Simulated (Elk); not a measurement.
**ZnSe (Stilleite): optical spectra by all-electron TDDFT kernels and BSE**

Can a cheap TDDFT kernel stand in for the Bethe-Salpeter equation in ZnSe (Stilleite)?

Method: PBE with a scissors shift, linear response and BSE, all-electron APW+lo, in Elk 11.2.3 (patched build).

## Step 1: The structure

Symmetry: F-43m, No. 216, cubic system. The conventional cell has a = 5.668 Å, b = 5.668 Å, c = 5.668 Å, α = 90.00°, β = 90.00°, γ = 90.00°. Nearest to Zn lie 4 Se at 2.45 Å. Se has 4 Zn at 2.45 Å nearest. Farther neighbours and most contacts between anions are not listed.

The cell and positions come from the Crystallography Open Database and are kept as given unless a step says otherwise.

## Step 2: Ground state

File elk.in:

```
tasks
  0

xctype
  20

rgkmax
  8.5

gmaxvr
  18.0

lmaxapw
  10

lmaxo
  8

nxlo
  2

lorbcnd
  .true.

autolinengy
  .true.

tshift
  .false.

ngridk
  6 6 6

swidth
  0.0005

maxscl
  80

sppath
  './'

avec
  -0.0000000000 5.3551058920 5.3551058920
  5.3551058920 -0.0000000000 5.3551058920
  5.3551058920 5.3551058920 0.0000000000

atoms
  2
  'Zn.in'
  1
  0.0000000000 0.0000000000 0.0000000000
  'Se.in'
  1
  0.2500000000 0.2500000000 0.2500000000
```

Run with:

```sh
$ OMP_NUM_THREADS=4 elk > log
```

Numbers of over 12 decimals in the logs are rounded to 6 here.

What it wrote:

```text
┌─────────────────────────┐
│ Elk code version 11.2.3 │
└─────────────────────────┘

All units are atomic (Hartree, Bohr, etc.)

┌─────────────────────────────────────────────────┐
│ Ground-state run starting from atomic densities │
└─────────────────────────────────────────────────┘

Lattice vectors :
  -0.000000000       5.355105892       5.355105892
   5.355105892      -0.000000000       5.355105892
   5.355105892       5.355105892       0.000000000

Reciprocal lattice vectors :
 -0.5866536941      0.5866536941      0.5866536941
  0.5866536941     -0.5866536941      0.5866536941
  0.5866536941      0.5866536941     -0.5866536941

Unit cell volume      :    307.1384475
Brillouin zone volume :   0.8076169411

Muffin-tin inner radius fraction :   0.1000000000E-01

Nuclei treated as point charges

Species : 1 (Zn)
 parameters loaded from : Zn.in
 name : zinc
 nuclear charge    :   -30.00000000
 electronic charge :    30.00000000
 atomic mass :    119233.3130
 muffin-tin radius :    2.293828871
 number of radial points in muffin-tin :    993
 inner part over the whole radius :   0.9975822193E-02
 number on inner part of muffin-tin    :    701
 approximate nuclear radius :   0.7484757725E-04
 number of mesh points to nuclear radius :    338
 atomic positions (lattice), magnetic fields (Cartesian) :
  1 :   0.00000000  0.00000000  0.00000000    0.00000000  0.00000000  0.00000000

Species : 2 (Se)
 parameters loaded from : Se.in
 name : selenium
 nuclear charge    :   -34.00000000
 electronic charge :    34.00000000
 atomic mass :    143935.2749
 muffin-tin radius :    2.293828871
 number of radial points in muffin-tin :    993
 inner part over the whole radius :   0.9950132389E-02
 number on inner part of muffin-tin    :    702
 approximate nuclear radius :   0.7785908700E-04
 number of mesh points to nuclear radius :    343
 atomic positions (lattice), magnetic fields (Cartesian) :
  1 :   0.25000000  0.25000000  0.25000000    0.00000000  0.00000000  0.00000000

Total number of atoms per unit cell :    2
Total muffin-tin volume :    101.1117551
 ratio of muffin-tin to unit cell volume :   0.3292057896

Spin treatment :
 spin-unpolarised

Number of Bravais lattice symmetries :   48
Number of crystal symmetries         :   24
Crystal has no inversion symmetry
Complex Hermitian eigensolver will be used

k-point grid :      6     6     6
k-point offset :    0.000000000       0.000000000       0.000000000
k-point set is reduced with full crystal symmetry group
Total number of k-points :       22

Muffin-tin radius times maximum |G+k| :    8.500000000
 using average radius
Maximum |G+k| for APW functions       :    3.705594653
Maximum (1/2)|G+k|²                   :    6.865715866
Maximum |G| for potential and density :    18.00000000
Constant for pseudocharge density :   10
 order of it for each species :   17  17
[...]
core electron kinetic       :      3896.0381706347
 Coulomb                     :     -8383.5960838599
 Coulomb potential           :     -6548.8133611801
 nuclear-nuclear             :     -516.44290637460
 electron-nuclear            :     -9196.1377124698
 Hartree                     :      1328.9845349845
 Madelung                    :     -5109.1894032699
 xc potential                :     -212.11758065465
 exchange                    :     -156.54054375442
 correlation                 :     -3.114542
 electron entropic           :    -0.10212772605001E-11
 total energy                :     -4226.7908757485

Difference between fixed linearisation and Fermi energies (dlefe) :  -0.1558800748

Density of states at Fermi energy :   0.1999572938E-06
 (states/Hartree/unit cell)

Estimated indirect band gap :   0.5794691436E-01
 from k-point 1 to k-point 1
Estimated direct band gap   :   0.5794691436E-01
 at k-point 1

Charges :
 core                        :    30.00000000
 valence                     :    34.00000000
 interstitial                :    3.013734858
 muffin-tins (core leakage)
  species : 1 (Zn)
   atom 1                    :    28.58815754     (  0.1580885861E-03)
  species : 2 (Se)
   atom 1                    :    32.39810760     (  0.1166586776E-03)
 total in muffin-tins        :    60.98626514
 total calculated charge     :    63.99977908
 total charge                :    64.00000000
 error                       :   0.2209241359E-03

[... loops left out ...]

┌──────────────────┐
│ Loop number : 16 │
└──────────────────┘

Energies :
 Fermi                       :     0.141942
 sum of occupied eigenvalues :     -2437.9380179640
 electron kinetic            :      4317.4168874617
 core electron kinetic       :      3895.6016651980
 Coulomb                     :     -8384.0767280187
 Coulomb potential           :     -6547.5647145385
 nuclear-nuclear             :     -516.44290637460
 electron-nuclear            :     -9198.1489158994
 Hartree                     :      1330.5150942554
 Madelung                    :     -5110.2943707494
 xc potential                :     -207.79019088714
 exchange                    :     -156.62806503274
 correlation                 :     -3.116394
 electron entropic           :    -0.10219090199596E-11
 total energy                :     -4226.4042992263

Difference between fixed linearisation and Fermi energies (dlefe) :  -0.1889567390

Density of states at Fermi energy :   0.1999573009E-06
 (states/Hartree/unit cell)

Estimated indirect band gap :   0.4718892414E-01
 from k-point 1 to k-point 1
Estimated direct band gap   :   0.4718892414E-01
 at k-point 1

Charges :
 core                        :    30.00000000
 valence                     :    34.00000000
 interstitial                :    3.005350467
 muffin-tins (core leakage)
  species : 1 (Zn)
   atom 1                    :    28.72584525     (  0.1526544324E-03)
  species : 2 (Se)
   atom 1                    :    32.26880428     (  0.1172793163E-03)
 total in muffin-tins        :    60.99464953
 total calculated charge     :    63.99979321
 total charge                :    64.00000000
 error                       :   0.2067873260E-03

┌──────────────────────────────┐
│ Self-consistent loop stopped │
└──────────────────────────────┘

Warning : core states of species 1 leak from the muffin-tin :   0.1526544324E-03

Warning : core states of species 2 leak from the muffin-tin :   0.1172793163E-03

Wrote STATE.OUT
```

Wall time 22 s (4 threads of Arm Neoverse V1, shared host); peak memory 0.17 GiB.

Gap 1.28 eV, least direct gap 1.28 eV on this mesh.

## Step 3: TB09 potential

The TB09 potential is fitted to give wider gaps than a GGA at the cost of a density functional; the difference of the two least direct gaps sets the scissors shift.

Edit elk.in of step 2 so:

```diff
@@ -4,3 +4,3 @@
 xctype
-  20
+  100 208 12
 
@@ -18,9 +18,3 @@
 
-nxlo
-  2
-
 lorbcnd
-  .true.
-
-autolinengy
   .true.
@@ -37,3 +31,12 @@
 maxscl
-  80
+  35
+
+mixtype
+  3
+
+epspot
+  1.e-5
+
+epsengy
+  1.0
```

Run with:

```sh
$ OMP_NUM_THREADS=4 elk > log
```

What it wrote:

```text
┌─────────────────────────┐
│ Elk code version 11.2.3 │
└─────────────────────────┘

All units are atomic (Hartree, Bohr, etc.)

┌─────────────────────────────────────────────────┐
│ Ground-state run starting from atomic densities │
└─────────────────────────────────────────────────┘

Lattice vectors :
  -0.000000000       5.355105892       5.355105892
   5.355105892      -0.000000000       5.355105892
   5.355105892       5.355105892       0.000000000

Reciprocal lattice vectors :
 -0.5866536941      0.5866536941      0.5866536941
[...]
species : 2 (Se)
   atom 1                    :    32.39792214     (  0.1076004809E-03)
 total in muffin-tins        :    61.02142302
 total calculated charge     :    63.99983831
 total charge                :    64.00000000
 error                       :   0.1616883703E-03

Tran-Blaha '09 constant c :    1.272356169

┌──────────────────────────────┐
│ Self-consistent loop stopped │
└──────────────────────────────┘

Warning : core states of species 1 leak from the muffin-tin :   0.1304376688E-03

Warning : core states of species 2 leak from the muffin-tin :   0.1076004809E-03

Wrote STATE.OUT
[key lines of the parts left out:]
total energy                :     -4066.3010952781
```

The job ended after 73 s (4 threads; peak memory 0.22 GiB).

Gap 2.84 eV, least direct gap 2.84 eV on this mesh. The potential's own target was not met, but the gap had settled. The shift taken is 1.555 eV.

## Step 4: Shifted mesh for spectra

Spectra converge faster on a mesh shifted off the symmetry points, so the states are solved again there.

Edit elk.in of step 3 so:

```diff
@@ -4,3 +4,3 @@
 xctype
-  100 208 12
+  20
 
@@ -18,3 +18,9 @@
 
+nxlo
+  2
+
 lorbcnd
+  .true.
+
+autolinengy
   .true.
@@ -25,3 +31,3 @@
 ngridk
-  6 6 6
+  4 4 4
 
@@ -31,12 +37,9 @@
 maxscl
-  35
+  80
 
-mixtype
-  3
+vkloff
+  0.05 0.15 0.25
 
-epspot
-  1.e-5
-
-epsengy
-  1.0
+nempty
+  10
```

Run with:

```sh
$ OMP_NUM_THREADS=4 elk > log
```

What it wrote:

```text
┌─────────────────────────┐
│ Elk code version 11.2.3 │
└─────────────────────────┘

All units are atomic (Hartree, Bohr, etc.)

┌─────────────────────────────────────────────────┐
│ Ground-state run starting from atomic densities │
└─────────────────────────────────────────────────┘

Lattice vectors :
  -0.000000000       5.355105892       5.355105892
   5.355105892      -0.000000000       5.355105892
   5.355105892       5.355105892       0.000000000

Reciprocal lattice vectors :
 -0.5866536941      0.5866536941      0.5866536941
[...]
species : 1 (Zn)
   atom 1                    :    28.72476340     (  0.1526569684E-03)
  species : 2 (Se)
   atom 1                    :    32.27281494     (  0.1173268772E-03)
 total in muffin-tins        :    60.99757834
 total calculated charge     :    63.99979533
 total charge                :    64.00000000
 error                       :   0.2046727511E-03

┌──────────────────────────────┐
│ Self-consistent loop stopped │
└──────────────────────────────┘

Warning : core states of species 1 leak from the muffin-tin :   0.1526569684E-03

Warning : core states of species 2 leak from the muffin-tin :   0.1173268772E-03

Wrote STATE.OUT
[key lines of the parts left out:]
total energy                :     -4226.4031596654
```

It took 51 s on 4 threads; peak memory 0.18 GiB; 3.2 min of CPU time.

Gap 1.67 eV, least direct gap 1.67 eV on this mesh.

## Step 5: Independent particles

The simplest spectrum: a sum over transitions, no local fields.

Edit elk.in of step 4 so:

```diff
@@ -1,3 +1,4 @@
 tasks
-  0
+  120
+  121
 
@@ -33,8 +34,2 @@
 
-swidth
-  0.0005
-
-maxscl
-  80
-
 vkloff
@@ -44,2 +39,20 @@
   10
+
+swidth
+  0.00551
+
+scissor
+  0.05715
+
+gmaxrf
+  2.5
+
+wplot
+  236 100 0
+  0.0 0.4351
+
+optcomp
+  1 1
+  2 2
+  3 3
```

Run with:

```sh
$ OMP_NUM_THREADS=4 elk > log
```

What it wrote:

```text
┌─────────────────────────────────┐
│ Elk code version 11.2.3 started │
└─────────────────────────────────┘

Info(readinput): the functional depends on the density's gradient
 muffin-tin radial points multiplied by    2.00000
 (not where nrmtscf is given)

┌────────────────────┐
│ Current task : 120 │
└────────────────────┘
Info(checkmt): changed muffin-tin radius of species 1 (Zn) from   2.4000 to   2.2938
Info(checkmt): changed muffin-tin radius of species 2 (Se) from   2.4000 to   2.2938

Info(genpmat): 1 of 64 k-points
Info(genpmat): 4 of 64 k-points
[... further progress lines ...]

Info(writepmat):
 momentum matrix elements written to file PMAT.OUT

┌────────────────────┐
│ Current task : 121 │
└────────────────────┘
Info(dielectric): 1 of 64 k-points
Info(dielectric): 4 of 64 k-points
[... further progress lines ...]

Info(dielectric):
 dielectric tensor written to EPSILON_ij.OUT
 optical conductivity written to SIGMA_ij.OUT
 for components
  i = 1, j = 1
  i = 2, j = 2
  i = 3, j = 3

┌──────────────────┐
│ Elk code stopped │
└──────────────────┘
```

It took 2 s on 4 threads; peak memory 0.12 GiB.

ε(0) = 7.09, tallest peak 27.3 at 6.92 eV.

## Step 6: RPA with local fields

Local fields come in through the Hartree kernel.

Edit elk.in of step 5 so:

```diff
@@ -1,4 +1,3 @@
 tasks
-  120
-  121
+  320
 
@@ -47,3 +46,3 @@
 gmaxrf
-  2.5
+  1.5
 
@@ -57,2 +56,5 @@
   3 3
+
+fxctype
+  1
```

Run with:

```sh
$ OMP_NUM_THREADS=4 elk > log
```

What it wrote:

```text
┌─────────────────────────────────┐
│ Elk code version 11.2.3 started │
└─────────────────────────────────┘

Info(readinput): the functional depends on the density's gradient
 muffin-tin radial points multiplied by    2.00000
 (not where nrmtscf is given)

┌────────────────────┐
│ Current task : 320 │
└────────────────────┘
Info(checkmt): changed muffin-tin radius of species 1 (Zn) from   2.4000 to   2.2938
Info(checkmt): changed muffin-tin radius of species 2 (Se) from   2.4000 to   2.2938
Info(tddftlr): 1 of 64 k-points
Info(tddftlr): 2 of 64 k-points
[... further progress lines ...]

Info(tddftlr):
 Dielectric tensor written to EPSILON_TDDFT_ij.OUT
 Inverse written to EPSINV_TDDFT_ij.OUT
 Macroscopic part written to EPSM_TDDFT_ij.OUT
 for components
  i = 1, j = 1
  i = 2, j = 2
  i = 3, j = 3

 Faraday angle parameters Δδ and Δβ written to FARADAY.OUT
 MOKE Kerr angle written to KERR_TDDFT.OUT
 Magnetic linear dichroism (MLD) spectrum written to MLD.OUT

 Note that the q-vector is zero and therefore the head of the
 tensor is a 3 × 3 matrix and the wings are 3 × ngrf matrices

┌──────────────────┐
│ Elk code stopped │
└──────────────────┘
```

The job ended after 6.5 s (4 threads; peak memory 0.13 GiB).

ε(0) = 6.59, tallest peak 22.4 at 6.97 eV.

## Step 7: Bootstrap kernel

The bootstrap kernel is long-ranged and tied to the screening, and can bind an exciton.

Edit elk.in of step 6 so:

```diff
@@ -58,3 +58,3 @@
 fxctype
-  1
+  210
```

Run with:

```sh
$ OMP_NUM_THREADS=4 elk > log
```

What it wrote:

```text
┌─────────────────────────────────┐
│ Elk code version 11.2.3 started │
└─────────────────────────────────┘

Info(readinput): the functional depends on the density's gradient
 muffin-tin radial points multiplied by    2.00000
 (not where nrmtscf is given)

┌────────────────────┐
│ Current task : 320 │
└────────────────────┘
Info(checkmt): changed muffin-tin radius of species 1 (Zn) from   2.4000 to   2.2938
Info(checkmt): changed muffin-tin radius of species 2 (Se) from   2.4000 to   2.2938
Info(tddftlr): 1 of 64 k-points
Info(tddftlr): 2 of 64 k-points
[... further progress lines ...]
Info(tddftlr): done 10 bootstrap iterations
 head of matrix v⁻¹⸍² f_xc v⁻¹⸍² :   0.1224749369
  multiplied by -4π gives α :   -1.539065449

Info(tddftlr):
 Dielectric tensor written to EPSILON_TDDFT_ij.OUT
 Inverse written to EPSINV_TDDFT_ij.OUT
 Macroscopic part written to EPSM_TDDFT_ij.OUT
 for components
  i = 1, j = 1
  i = 2, j = 2
  i = 3, j = 3

 Faraday angle parameters Δδ and Δβ written to FARADAY.OUT
 MOKE Kerr angle written to KERR_TDDFT.OUT
 Magnetic linear dichroism (MLD) spectrum written to MLD.OUT

 Note that the q-vector is zero and therefore the head of the
 tensor is a 3 × 3 matrix and the wings are 3 × ngrf matrices

┌──────────────────┐
│ Elk code stopped │
└──────────────────┘
```

The job ended after 6.5 s (4 threads; peak memory 0.13 GiB).

ε(0) = 7.33, tallest peak 22.7 at 6.82 eV.

## Step 8: Adiabatic LDA kernel

A local kernel lacks the 1/q² term that binds excitons in a solid.

Edit elk.in of step 7 so:

```diff
@@ -58,3 +58,3 @@
 fxctype
-  210
+  3
```

Run with:

```sh
$ OMP_NUM_THREADS=4 elk > log
```

What it wrote:

```text
┌─────────────────────────────────┐
│ Elk code version 11.2.3 started │
└─────────────────────────────────┘

Info(readinput): the functional depends on the density's gradient
 muffin-tin radial points multiplied by    2.00000
 (not where nrmtscf is given)

┌────────────────────┐
│ Current task : 320 │
└────────────────────┘
Info(checkmt): changed muffin-tin radius of species 1 (Zn) from   2.4000 to   2.2938
Info(checkmt): changed muffin-tin radius of species 2 (Se) from   2.4000 to   2.2938
Info(tddftlr): 1 of 64 k-points
Info(tddftlr): 3 of 64 k-points
[... further progress lines ...]

Info(tddftlr):
 Dielectric tensor written to EPSILON_TDDFT_ij.OUT
 Inverse written to EPSINV_TDDFT_ij.OUT
 Macroscopic part written to EPSM_TDDFT_ij.OUT
 for components
  i = 1, j = 1
  i = 2, j = 2
  i = 3, j = 3

 Faraday angle parameters Δδ and Δβ written to FARADAY.OUT
 MOKE Kerr angle written to KERR_TDDFT.OUT
 Magnetic linear dichroism (MLD) spectrum written to MLD.OUT

 Note that the q-vector is zero and therefore the head of the
 tensor is a 3 × 3 matrix and the wings are 3 × ngrf matrices

┌──────────────────┐
│ Elk code stopped │
└──────────────────┘
```

The job ended after 8.2 s (4 threads; peak memory 0.13 GiB; 26 s of CPU time).

ε(0) = 6.72, tallest peak 23.4 at 6.97 eV.

## Step 9: Inverse dielectric matrix

The static inverse dielectric matrix screens the electron-hole attraction in the next steps.

Edit elk.in of step 8 so:

```diff
@@ -1,3 +1,3 @@
 tasks
-  320
+  180
 
@@ -46,3 +46,3 @@
 gmaxrf
-  1.5
+  2.5
 
@@ -56,5 +56,2 @@
   3 3
-
-fxctype
-  3
```

Run with:

```sh
$ OMP_NUM_THREADS=4 elk > log
```

What it wrote:

```text
┌─────────────────────────────────┐
│ Elk code version 11.2.3 started │
└─────────────────────────────────┘

Info(readinput): the functional depends on the density's gradient
 muffin-tin radial points multiplied by    2.00000
 (not where nrmtscf is given)

┌────────────────────┐
│ Current task : 180 │
└────────────────────┘
Info(checkmt): changed muffin-tin radius of species 1 (Zn) from   2.4000 to   2.2938
Info(checkmt): changed muffin-tin radius of species 2 (Se) from   2.4000 to   2.2938

Info(epsinv): 1 of 10 q-points
Info(epsinv): 2 of 10 q-points
[... further progress lines ...]

Info(writeepsinv):
 inverse RPA dielectric function, ϵ⁻¹(G,G',q,w), written to EPSINV.OUT

┌──────────────────┐
│ Elk code stopped │
└──────────────────┘
```

The job ended after 2 min (4 threads; peak memory 0.14 GiB).

## Step 10: BSE

Light makes an electron and a hole together. The Bethe-Salpeter equation adds their screened attraction and their exchange, in a window of bands around the gap.

Edit elk.in of step 9 so:

```diff
@@ -1,3 +1,5 @@
 tasks
-  180
+  185
+  186
+  187
 
@@ -57,2 +59,8 @@
 
+nvbse
+  3
+
+ncbse
+  3
+
 sppath
```

Run with:

```sh
$ OMP_NUM_THREADS=4 elk > log
```

What it wrote:

```text
┌─────────────────────────────────┐
│ Elk code version 11.2.3 started │
└─────────────────────────────────┘

Info(readinput): the functional depends on the density's gradient
 muffin-tin radial points multiplied by    2.00000
 (not where nrmtscf is given)

┌────────────────────┐
│ Current task : 185 │
└────────────────────┘
Info(checkmt): changed muffin-tin radius of species 1 (Zn) from   2.4000 to   2.2938
Info(checkmt): changed muffin-tin radius of species 2 (Se) from   2.4000 to   2.2938

Info(writehmlbse): setting up BSE Hamiltonian matrix
Info(hmlxbse): 1 of 64 k-points
Info(hmlxbse): 2 of 64 k-points
[... further progress lines ...]

Info(writehmlbse): BSE Hamiltonian matrix written to HMLBSE.OUT

┌────────────────────┐
│ Current task : 186 │
└────────────────────┘
Info(writeevbse): diagonalising the BSE Hamiltonian matrix

Info(writeevbse):
 BSE eigenvectors and eigenvalues written to EVBSE.OUT
 BSE eigenvalues written to EIGVAL_BSE.OUT

┌────────────────────┐
│ Current task : 187 │
└────────────────────┘

Info(dielectric_bse):
 dielectric tensor written to EPSILON_BSE_ij.OUT
 for components
  i = 1, j = 1
  i = 2, j = 2
  i = 3, j = 3

┌──────────────────┐
│ Elk code stopped │
└──────────────────┘
```

It took 47 s on 4 threads; peak memory 0.14 GiB.

ε(0) = 7.57, tallest peak 21.9 at 4.36 eV; lowest state 2.831 eV.

The ε₂, BSE has structure finer than the step of the table below, so its rows give means over 0.5 eV, whole bins alone (the curve runs from 0 to 11.8 eV). Peaks (eV: height): 2.86: 11.2, 4.36: 21.9, 6.22: 20.2, 8.48: 6.34.

Broadening 0.15 eV; scissors 1.56 eV from TB09; shifted mesh; transition window only; mean of xx, yy and zz. Limits: finite bands, cutoff and mesh; coarse k mesh; exciton not shown settled in the k mesh. Table of ε₂, BSE by photon energy; means over each step:

```tsv
photon energy (eV)	ε₂, BSE
0.5	0.0542
1.0	0.124
1.5	0.241
2.0	0.543
2.5	2.83
3.0	7.11
3.5	2.29
4.0	7.87
4.5	18.2
5.0	5.54
5.5	3.92
6.0	15.1
6.5	13.4
7.0	3.98
7.5	3.03
8.0	4.18
8.5	5.62
9.0	3.21
9.5	2.35
10.0	1.81
10.5	1.41
11.0	1.25
11.5	0.723
```

[end of part 1 of 2]

[Paths, hosts, dates, memory and timing lines, banners, echoed tables and standing remarks are left out of the program output.]

[Logs are printed without paths, hosts, clocks, repeated set-up lines and the standing remarks that a program may print on its own settings, such as how far it seeks lower states.]

[Runs of the session that timed out or met a known fault of the program may be left out.]

[Hosts, paths, dates, database ids (printed as entryN), source tags and the programs' standing remarks are cut or masked in the printed files.]
